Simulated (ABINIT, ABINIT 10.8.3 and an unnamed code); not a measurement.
# Rb3Sb (Fm-3m): Bethe-Salpeter spectra with ABINIT

Wanted: excitons and ε₂ of Rb3Sb (Fm-3m), with cost.

Main program and level: ABINIT 10.8.3 and the unnamed code; LDA and many-body steps on it, plane waves.

**1. Set-up**

It takes space group Fm-3m (No. 225, cubic). The conventional cell has a = 8.863 Å, b = 8.863 Å, c = 8.863 Å, α = 90.00°, β = 90.00°, γ = 90.00°. Nearest to Rb lie 8 Rb at 3.84 Å. Nearest to Rb lie 4 Rb at 3.84 Å and 4 Sb at 3.84 Å. Nearest to Sb lie 8 Rb at 3.84 Å. Farther neighbours are not listed.

The cell and positions are those that the Materials Project relaxed with its own functionals (PBE, PBE+U or r2SCAN), kept fixed. Spin-orbit coupling is left out unless a step names it.

**2. Empty states on the mesh, 2×2×2 mesh, 120 bands**

This step: ABINIT 10.8.3; DFT, LDA, plane waves, norm-conserving pseudopotentials.

The sums over transitions need many empty states on a uniform mesh; this step solves for them.

File run.abi:

```
acell 3*1.0 Angstrom
rprim 
  0.000000000000 4.431586290100 4.431586290100
  4.431586290100 0.000000000000 4.431586290100
  4.431586290100 4.431586290100 0.000000000000
ntypat 2
znucl 37 51
natom 4
typat 1 1 1 2
xred 
  0.000000000000 0.000000000000 0.000000000000
  0.750000000000 0.750000000000 0.750000000000
  0.250000000000 0.250000000000 0.250000000000
  0.500000000000 0.500000000000 0.500000000000
pp_dirpath "pseudos"
pseudos "Rb.upf, Sb.upf"
ecut 40
ngkpt 2 2 2
nshiftk 1
shiftk 0 0 0
kptopt 1
chksymbreak 0
iscf -2
irdden 1
istwfk *1
nband 120
nbdbuf 10
tolwfr 1e-09
nstep 60
prtvol 0
indata_prefix "in"
outdata_prefix "out"
tmpdata_prefix "tmp"
```

On the command line:

```bash
$ OMP_NUM_THREADS=1 mpirun -n 4 abinit run.abi > log
```

Numbers of over 12 decimals in the logs are rounded to 6 here.

The log of the run:

```text
.Version 10.8.3 of ABINIT. v10.8.2 released Aug 2026.

 Symmetries : space group Fm -3 m (#225); Bravais cF (face-center cubic)
[... echo of the input left out ...]
== DATASET  1 ==================================================================
-   mpi_nproc: 4, omp_nthreads: 1 (-1 if OMP is not activated)
-    --> not optimal distribution: autoparal keyword recommended in input file <--

--- !DatasetInfo
iteration_state: {dtset: 1, }
dimensions: {natom: 4, nkpt: 3, mband: 120, nsppol: 1, nspinor: 1, nspden: 1, mpw: 14211, }
cutoff_energies: {ecut:  40.0, pawecutdg:  -1.0, }
[...]
1.15875    1.15875    1.15875    1.18740    1.18740    1.19121    1.20554    1.20554
   1.20554    1.24868    1.24868    1.24874    1.25299    1.25300    1.25338    1.25652
 prteigrs : prtvol=0 or 1, do not print more k-points.

== END DATASET(S) ==============================================================
================================================================================

 -outvars: echo values of variables after computation  --------
            nband         120
             nkpt           3
          spgroup         225
 [... the other variables as echoed above ...]

 Calculation completed.
```

Run time: 66 s. Hardware: 4 MPI ranks of Arm Neoverse V1, shared host; peak memory 0.53 GiB; 4.4 min of CPU time.

Numbers from this step:

```
gap                                                           : 0.2743 eV
k of the valence top                                          : 0.5, 0.5, 0
k of the conduction bottom                                    : 0, 0, 0
least direct gap                                              : 0.4400 eV
k points computed                                             : 3
lowest point of the top converged band, above the valence top : 30.15 eV
```

On this mesh the gap is 0.274 eV.

The density comes from a self-consistent run that is not shown.

**3. Screening, 2×2×2 mesh, 110 bands, screening to 98 eV**

The RPA dielectric matrix is built and inverted for each q.

This step: RPA screening on LDA, plane waves, norm-conserving pseudopotentials.

Edit run.abi of step 2 so:

```diff
@@ -22,10 +22,11 @@
 chksymbreak 0
-iscf -2
-irdden 1
 istwfk *1
-nband 120
-nbdbuf 10
-tolwfr 1e-09
-nstep 60
-prtvol 0
+occopt 1
+irdwfk 1
+optdriver 3
+nband 110
+ecuteps 3.6
+inclvkb 2
+awtr 1
+symchi 1
 indata_prefix "in"
```

The log of the run:

```text
.Version 10.8.3 of ABINIT. v10.8.2 released Aug 2026.

 Symmetries : space group Fm -3 m (#225); Bravais cF (face-center cubic)
[... echo of the input left out ...]
== DATASET  1 ==================================================================
-   mpi_nproc: 4, omp_nthreads: 1 (-1 if OMP is not activated)

--- !DatasetInfo
iteration_state: {dtset: 1, }
dimensions: {natom: 4, nkpt: 3, mband: 110, nsppol: 1, nspinor: 1, nspden: 1, mpw: 14211, }
cutoff_energies: {ecut:  40.0, pawecutdg:  -1.0, }
[...]
--------------------------------------------------------------------------------
[... chi0 elements left out ...]
 For q-point:  0.000010 0.000020 0.000030
  dielectric constant = 113.9436
  dielectric constant without local fields = 135.8883

  Average fulfillment of the sum rule on Im[epsilon] for q-point    1 :     50.08  [%]
[... wings left out ...]
  q-point number  2        q = ( 0.500000, 0.000000, 0.000000) [r.l.u.]
--------------------------------------------------------------------------------
[... chi0 elements left out ...]
  Average fulfillment of the sum rule on Im[epsilon] for q-point    2 :     55.80  [%]

 [... 1 further q-points ...]
```

The job ended after 28 s (4 MPI ranks; peak memory 1.6 GiB; 1.8 min of CPU time).

This step gave:

- ε∞ with local fields, on this mesh, along the program's q direction: 113.9
- the same without local fields: 135.9
- plasma frequency: 19.90 eV
- plane waves in the screening matrix: 387

Local fields lower ε∞ by 16 %. The value itself is an artefact of the mesh, where one narrow direct gap carries too much weight.

**4. Self-energy, 2×2×2 mesh, 110 bands, screening to 98 eV**

The self-energy is evaluated for the states that the input lists, and the levels follow from it, in one-shot runs by the linearised quasiparticle equation.

This step: G0W0 on LDA, plane waves, norm-conserving pseudopotentials.

Edit run.abi of step 3 so:

```diff
@@ -25,8 +25,17 @@
 irdwfk 1
-optdriver 3
+optdriver 4
 nband 110
+gwcalctyp 0
+ecutsigx 40
+symsigma 1
+nkptgw 2
+kptgw 
+  0.5000000000 0.5000000000 0.0000000000
+  0.0000000000 0.0000000000 0.0000000000
+bdgw 
+  24 27
+  23 28
 ecuteps 3.6
-inclvkb 2
-awtr 1
-symchi 1
+irdscr 1
+ppmodel 1
 indata_prefix "in"
```

The log of the run:

```text
.Version 10.8.3 of ABINIT. v10.8.2 released Aug 2026.

 Symmetries : space group Fm -3 m (#225); Bravais cF (face-center cubic)
[... echo of the input left out ...]
== DATASET  1 ==================================================================
-   mpi_nproc: 4, omp_nthreads: 1 (-1 if OMP is not activated)

--- !DatasetInfo
iteration_state: {dtset: 1, }
dimensions: {natom: 4, nkpt: 3, mband: 110, nsppol: 1, nspinor: 1, nspden: 1, mpw: 14211, }
cutoff_energies: {ecut:  40.0, pawecutdg:  -1.0, }
[...]
Band     E0 <VxcDFT>   SigX SigC(E0)      Z dSigC/dE  Sig(E)    E-E0       E
[...]
27   4.308  -7.531  -3.343  -3.286   0.797  -0.255  -6.812   0.719   5.027
       28   4.308  -7.531  -3.343  -3.286   0.797  -0.255  -6.812   0.719   5.027

== END DATASET(S) ==============================================================
================================================================================

 -outvars: echo values of variables after computation  --------
           etotal      0.0000000000E+00
            nband         110
             nkpt           3
          spgroup         225
 [... the other variables as echoed above ...]

 Calculation completed.
```

Elapsed: 13 s, on 4 MPI ranks; peak memory 1.4 GiB; 53 s of CPU time.

Numbers from this step:

| Quantity | Value |
| --- | --- |
| G0W0 gap on the points computed | 0.8620 eV |
| starting gap on the mesh | 0.2743 eV |
| k of the valence top | 0.5, 0.5, 0 |
| k of the conduction bottom | 0, 0, 0 |
| least direct G0W0 gap on the computed points | 1.016 eV |

The gap on the mesh goes from 0.27 eV to 0.86 eV, a correction of +0.59 eV.

The gap opens by 0.588 eV; the next steps shift the empty bands rigidly by 0.588 eV.

**5. Excitons**

Light makes an electron and a hole together. The Bethe-Salpeter equation adds their screened attraction and their exchange, in a window of bands around the gap.

This step: Bethe-Salpeter equation on LDA with a scissors shift, plane waves, norm-conserving pseudopotentials.

Edit run.abi of step 4 so:

```diff
@@ -25,17 +25,17 @@
 irdwfk 1
-optdriver 4
-nband 110
-gwcalctyp 0
-ecutsigx 40
-symsigma 1
-nkptgw 2
-kptgw 
-  0.5000000000 0.5000000000 0.0000000000
-  0.0000000000 0.0000000000 0.0000000000
-bdgw 
-  24 27
-  23 28
+optdriver 99
+bs_calctype 1
+mbpt_sciss 0.588 eV
+bs_loband 23
+nband 36
+bs_exchange_term 1
+bs_coulomb_term 11
+bs_coupling 0
+bs_algorithm 1
+bs_freq_mesh 0 7 0.05 eV
+zcut 0.15 eV
 ecuteps 3.6
+ecutwfn 20
+inclvkb 2
 irdscr 1
-ppmodel 1
 indata_prefix "in"
```

The log of the run:

```text
.Version 10.8.3 of ABINIT. v10.8.2 released Aug 2026.

 Symmetries : space group Fm -3 m (#225); Bravais cF (face-center cubic)
[... echo of the input left out ...]
== DATASET  1 ==================================================================
-   mpi_nproc: 4, omp_nthreads: 1 (-1 if OMP is not activated)

--- !DatasetInfo
iteration_state: {dtset: 1, }
dimensions: {natom: 4, nkpt: 3, mband: 36, nsppol: 1, nspinor: 1, nspden: 1, mpw: 5029, }
cutoff_energies: {ecut:  20.0, pawecutdg:  -1.0, }
electrons: {nelect:   5.00000000E+01, charge:   0.00000000E+00, occopt:   1.00000000E+00, tsmear:   1.00000000E-02, }

 Exciton: Calculation of dielectric properties by solving the Bethe-Salpeter equation
 in frequency domain and reciprocal space on a transitions basis set.
 Based on a program developed by L. Reining, V. Olevano, F. Sottile,
 S. Albrecht, and G. Onida. Incorporated in ABINIT by M. Giantomassi.

.Using double precision arithmetic ; gwpc =  8

[... cell and pseudopotentials left out ...]
--------------------------------------------------------------------------------

 ==== K-mesh for the wavefunctions ====
 Number of points in the irreducible wedge :     3
[... list of points left out ...]
 Together with 48 symmetry operations and time-reversal symmetry
 yields     8 points in the full Brillouin Zone.

 ==== Q-mesh for the screening function ====
 Number of points in the irreducible wedge :     3
[... list of points left out ...]
 Together with 48 symmetry operations and time-reversal symmetry
 yields     8 points in the full Brillouin Zone.

 vcoul_init : cutoff-mode = AUXILIARY_FUNCTION
 q-points for optical limit:   1
     1)      0.000010    0.000020    0.000030
 setmesh: FFT mesh size selected  =    36x   36x   36
          total number of points  =        46656

 ==== Fundamental parameters for the solution of the Bethe-Salpeter equation: ====
 Algorithm: Direct diagonalization.
 Dimension of the v, W matrices,  npweps  = 387
 Cutoff for the wavefunctions,    npwwfn  = 5029
 Number of k-points in the IBZ,   nkibz   = 3
 Highest empty band included,     nband   = 36
 === Spin UP ===
 Number of resonant transitions          264
 Lowest occupied state                   23
 Highest occupied state                  25
 Lowest unoccupied state                 26
 Highest unoccupied state                36
 Minimum frequency [eV]           Emin    =   0.00
 Maximum frequency [eV]           Emax    =   7.00
 Frequency step [eV]              dE      =   0.05
 Lorentzian broadening [eV]       eta     =   0.15
 RPA L0 with KS energies and KS wavefunctions
 Scissors operator energy [eV] =          0.59
 Local fields effects (v term) included
 Excitonic effects (W term) included
 Full W_GG' included
 W is read from an external SCR file
 Resonant-only calculation (Hermitian case)

 Calculating epsilon_Macro(q-->0,w), along the following directions:
 q = (  1.539032  0.000000  0.000000) [r.l.u.]
 q = (  0.000000  1.539032  0.000000) [r.l.u.]
 q = (  0.000000  0.000000  1.539032) [r.l.u.]
 q = ( -0.000000  1.332841  1.332841) [r.l.u.]
 q = (  1.332841  0.000000  1.332841) [r.l.u.]
 q = (  1.332841  1.332841  0.000000) [r.l.u.]
 Number of electrons calculated from density =   49.8892; Expected =   50.0000
 average of density, n =  0.042472
 r_s =    1.7780
 omega_plasma =   19.8796 [eV]

. Writing resonant excitonic Hamiltonian on file out_BSR; file size=   0.00 [Gb].
 Direct diagonalization of the resonant excitonic Hamiltonian, Matrix size= 264
. Using LAPACK sequential version.
 Excitonic eigenvalues in eV up to n=   32
   1.03642   1.03795   1.03796   1.89170   1.93168   1.93175   1.95616   1.95628
   1.98882   2.17253   2.17809   2.17824   2.22326   2.23268   2.23332   2.89975
   2.89977   2.90394   2.92580   2.98125   2.98158   2.98944   2.98961   3.04144
   3.07096   3.11584   3.14281   3.15449   3.15535   3.16033   3.16047   3.16728

 First excitonic eigenvalue=    1.04 [eV]
 Last  excitonic eigenvalue=    8.38 [eV]

 GW  direct gap       1.03  0.00 [eV]
 EXC direct gap       1.04  0.00 [eV]
 EXC binding energy  -0.01  0.00 [eV]

 Excitonic eigenvalues up to the GW energy gap [eV]

 Macroscopic dielectric function:
 omega [eV] <KS_RPA_nlf>  <GW_RPA_nlf>  <BSE>
   0.0000 122.1609   0.0000  60.9463   0.0000  61.3717   0.0000
   0.0500 122.9127   7.8501  61.0594   0.7407  61.4864   0.7505
   0.1000 125.1471  16.5899  61.4012   1.5009  61.8331   1.5206
   0.1500 128.7461  27.3095  61.9796   2.3014  62.4196   2.3311
   0.2000 133.2756  41.5353  62.8078   3.1659  63.2595   3.2056
   0.2500 137.3901  61.4586  63.9058   4.1224  64.3725   4.1721
   0.3000 137.4263  89.7208  65.3003   5.2058  65.7858   5.2653
   0.3500 125.0971 126.9220  67.0269   6.4613  67.5351   6.5300
   0.4000  88.7020 163.5772  69.1317   7.9493  69.6667   8.0259
   0.4500  30.2120 175.5414  71.6731   9.7525  72.2394   9.8343

 Writing KS-RPA macroscopic dielectric function without local fields to file: out_RPA_NLF_MDF
 Writing GW-RPA macroscopic dielectric function without local fields to file: out_GW_NLF_MDF
 Writing EXC Macroscopic dielectric function to file: out_EXC_MDF

== END DATASET(S) ==============================================================
================================================================================

 -outvars: echo values of variables after computation  --------
           etotal      0.0000000000E+00
            nband          36
             nkpt           3
          spgroup         225
 [... the other variables as echoed above ...]

 Calculation completed.
```

The job ended after 13 s (4 MPI ranks; peak memory 0.58 GiB).

Numbers from this step:

- direct gap of the transition levels: 1.028 eV
- transitions in the window: 264
- first strong exciton (over a fiftieth of the strongest listed): 1.036 eV
- lowest state: 1.036 eV
- binding of the lowest state below the direct gap: -0.008703 eV
- Coulomb term of one mesh cell: 0.03214 eV

The binding is 0 times the screened Coulomb term of one mesh cell (0.03 eV), so it is not shown settled.

The lowest state lies at 1.036 eV, 0.009 eV above the direct gap.

Lines within 3 meV are set at the lowest of them, and the highest group, which the list may cut short, is left out. Exciton lines, with heights relative to the strongest:

| position (eV) | lines merged | oscillator strength, relative |
| --- | --- | --- |
| 1.036 | 3 | 100 |
| 1.892 | 1 | 0.0 |
| 1.932 | 2 | 0.0 |
| 1.956 | 2 | 1.3 |
| 1.989 | 1 | 0.5 |
| 2.172 | 1 | 0.0 |
| 2.178 | 2 | 0.2 |
| 2.223 | 1 | 3.7 |
| 2.233 | 2 | 6.7 |

The ε₂ has structure finer than the step of the table below, so its rows give means over 0.25 eV, whole bins alone (the curve runs from 0 to 6.95 eV). Peaks (eV: height): BSE 1.050: 188; no electron-hole interaction 1.050: 177; Kohn-Sham, no shift 0.450: 176.

Mean over the three Cartesian directions of q; broadening 0.15 eV; transition window only. Limits: finite bands, cutoff and mesh; no spin-orbit coupling; coarse k mesh; exciton not shown settled in the k mesh. The ε₂ by photon energy; means over each step:

| photon energy (eV) | BSE | no electron-hole interaction | Kohn-Sham, no shift |
| --- | --- | --- | --- |
| 0.25 | 4.34 | 4.29 | 70.7 |
| 0.50 | 12.8 | 12.8 | 134 |
| 0.75 | 45.1 | 45.6 | 37.1 |
| 1.00 | 151 | 145 | 13.8 |
| 1.25 | 72.3 | 65.5 | 14.7 |
| 1.50 | 20.1 | 19.4 | 22.4 |
| 1.75 | 11.2 | 13.9 | 15.6 |
| 2.00 | 14.1 | 20.3 | 7.49 |
| 2.25 | 20.1 | 21.6 | 13.5 |
| 2.50 | 8.49 | 8.90 | 19.8 |
| 2.75 | 6.28 | 10.3 | 8.70 |
| 3.00 | 13.6 | 19.7 | 3.51 |
| 3.25 | 13.8 | 13.5 | 3.64 |
| 3.50 | 4.44 | 4.57 | 7.04 |
| 3.75 | 2.85 | 3.32 | 6.75 |
| 4.00 | 4.39 | 5.89 | 5.56 |
| 4.25 | 5.48 | 7.71 | 3.12 |
| 4.50 | 4.43 | 5.72 | 2.21 |
| 4.75 | 5.16 | 4.28 | 2.95 |
| 5.00 | 2.89 | 2.35 | 4.99 |
| 5.25 | 2.69 | 2.50 | 1.90 |
| 5.50 | 4.06 | 4.80 | 0.751 |
| 5.75 | 8.11 | 3.05 | 0.478 |
| 6.00 | 3.15 | 1.01 | 0.424 |
| 6.25 | 1.19 | 0.578 | 0.652 |
| 6.50 | 0.893 | 0.459 | 1.60 |
| 6.75 | 0.856 | 0.540 | 0.831 |

**6. Triplet (no exchange term)**

Edit run.abi of step 5 so:

```diff
@@ -29,4 +29,4 @@
 bs_loband 23
-nband 36
-bs_exchange_term 1
+nband 28
+bs_exchange_term 0
 bs_coulomb_term 11
@@ -34,3 +34,3 @@
 bs_algorithm 1
-bs_freq_mesh 0 7 0.05 eV
+bs_freq_mesh 0 5 0.05 eV
 zcut 0.15 eV
```

The log of the run:

```text
.Version 10.8.3 of ABINIT. v10.8.2 released Aug 2026.

 Symmetries : space group Fm -3 m (#225); Bravais cF (face-center cubic)
[... echo of the input left out ...]
== DATASET  1 ==================================================================
-   mpi_nproc: 4, omp_nthreads: 1 (-1 if OMP is not activated)

--- !DatasetInfo
iteration_state: {dtset: 1, }
dimensions: {natom: 4, nkpt: 3, mband: 28, nsppol: 1, nspinor: 1, nspden: 1, mpw: 5029, }
cutoff_energies: {ecut:  20.0, pawecutdg:  -1.0, }
electrons: {nelect:   5.00000000E+01, charge:   0.00000000E+00, occopt:   1.00000000E+00, tsmear:   1.00000000E-02, }

 Exciton: Calculation of dielectric properties by solving the Bethe-Salpeter equation
 in frequency domain and reciprocal space on a transitions basis set.
 Based on a program developed by L. Reining, V. Olevano, F. Sottile,
 S. Albrecht, and G. Onida. Incorporated in ABINIT by M. Giantomassi.

.Using double precision arithmetic ; gwpc =  8

[... cell and pseudopotentials left out ...]
--------------------------------------------------------------------------------

 ==== K-mesh for the wavefunctions ====
 Number of points in the irreducible wedge :     3
[... list of points left out ...]
 Together with 48 symmetry operations and time-reversal symmetry
 yields     8 points in the full Brillouin Zone.

 ==== Q-mesh for the screening function ====
 Number of points in the irreducible wedge :     3
[... list of points left out ...]
 Together with 48 symmetry operations and time-reversal symmetry
 yields     8 points in the full Brillouin Zone.

 vcoul_init : cutoff-mode = AUXILIARY_FUNCTION
 q-points for optical limit:   1
     1)      0.000010    0.000020    0.000030
 setmesh: FFT mesh size selected  =    36x   36x   36
[...]
q = (  1.332841  1.332841  0.000000) [r.l.u.]
 Number of electrons calculated from density =   49.8892; Expected =   50.0000
 average of density, n =  0.042472
 r_s =    1.7780
 omega_plasma =   19.8796 [eV]

. Writing resonant excitonic Hamiltonian on file out_BSR; file size=   0.00 [Gb].
 Direct diagonalization of the resonant excitonic Hamiltonian, Matrix size= 72
. Using LAPACK sequential version.
 Excitonic eigenvalues in eV up to n=   32
   0.96890   0.97224   0.97257   1.88455   1.89250   1.89550   1.92310   1.92413
   1.92458   2.12732   2.13835   2.14052   2.15397   2.16270   2.16275   2.78605
   2.81167   2.84831   2.89603   2.90628   2.90934   2.93221   2.97091   2.97144
   3.03287   3.03397   3.03405   3.08975   3.11223   3.15142   3.15184   3.15898

 First excitonic eigenvalue=    0.97 [eV]
 Last  excitonic eigenvalue=    5.28 [eV]

 GW  direct gap       1.03  0.00 [eV]
 EXC direct gap       0.97  0.00 [eV]
 EXC binding energy   0.06  0.00 [eV]

 Excitonic eigenvalues up to the GW energy gap [eV]
  1 (  0.97  0.00)
  2 (  0.97  0.00)
  3 (  0.97  0.00)

 Macroscopic dielectric function:
 omega [eV] <KS_RPA_nlf>  <GW_RPA_nlf>  <BSE>
   0.0000 121.1651   0.0000  60.0685   0.0000  67.1204   0.0000
   0.0500 121.9168   7.8493  60.1815   0.7401  67.2657   0.9622
   0.1000 124.1507  16.5883  60.5231   1.4998  67.7049   1.9529
[...]
0.4000  87.6975 163.5706  68.2481   7.9449  77.7541  10.7227
   0.4500  29.2052 175.5339  70.7879   9.7475  81.0975  13.3119

 Writing KS-RPA macroscopic dielectric function without local fields to file: out_RPA_NLF_MDF
 Writing GW-RPA macroscopic dielectric function without local fields to file: out_GW_NLF_MDF
 Writing EXC Macroscopic dielectric function to file: out_EXC_MDF

== END DATASET(S) ==============================================================
================================================================================

 -outvars: echo values of variables after computation  --------
           etotal      0.0000000000E+00
            nband          28
             nkpt           3
          spgroup         225
 [... the other variables as echoed above ...]

 Calculation completed.
```

It took 4.6 s on 4 MPI ranks; peak memory 0.5 GiB.

The lowest triplet lies at 0.969 eV; without spin-orbit coupling triplets are dark, so no spectrum is read.

(Part 1 of 3 ends here.)

[Paths, hosts, dates, memory and timing lines, banners, echoed tables and standing remarks are left out of the program output.]

[Logs are printed without paths, hosts, clocks, repeated set-up lines and the standing remarks that a program may print on its own settings, such as how far it seeks lower states.]

[Runs of the session that timed out or met a known fault of the program may be left out.]

[Hosts, paths, dates, database ids (printed as entryN), source tags and the programs' standing remarks are cut or masked in the printed files.]

[G0W0 gaps are taken among the corrected bands and points alone; a level outside them can change the order at an edge.]

[Where the unnamed code stands beside ABINIT at settings called matched, ABINIT's density can come from a denser mesh and the files from another edition; pairs whose starting gaps differed by over 0.03 eV were left out, so agreement reads better than it is.]
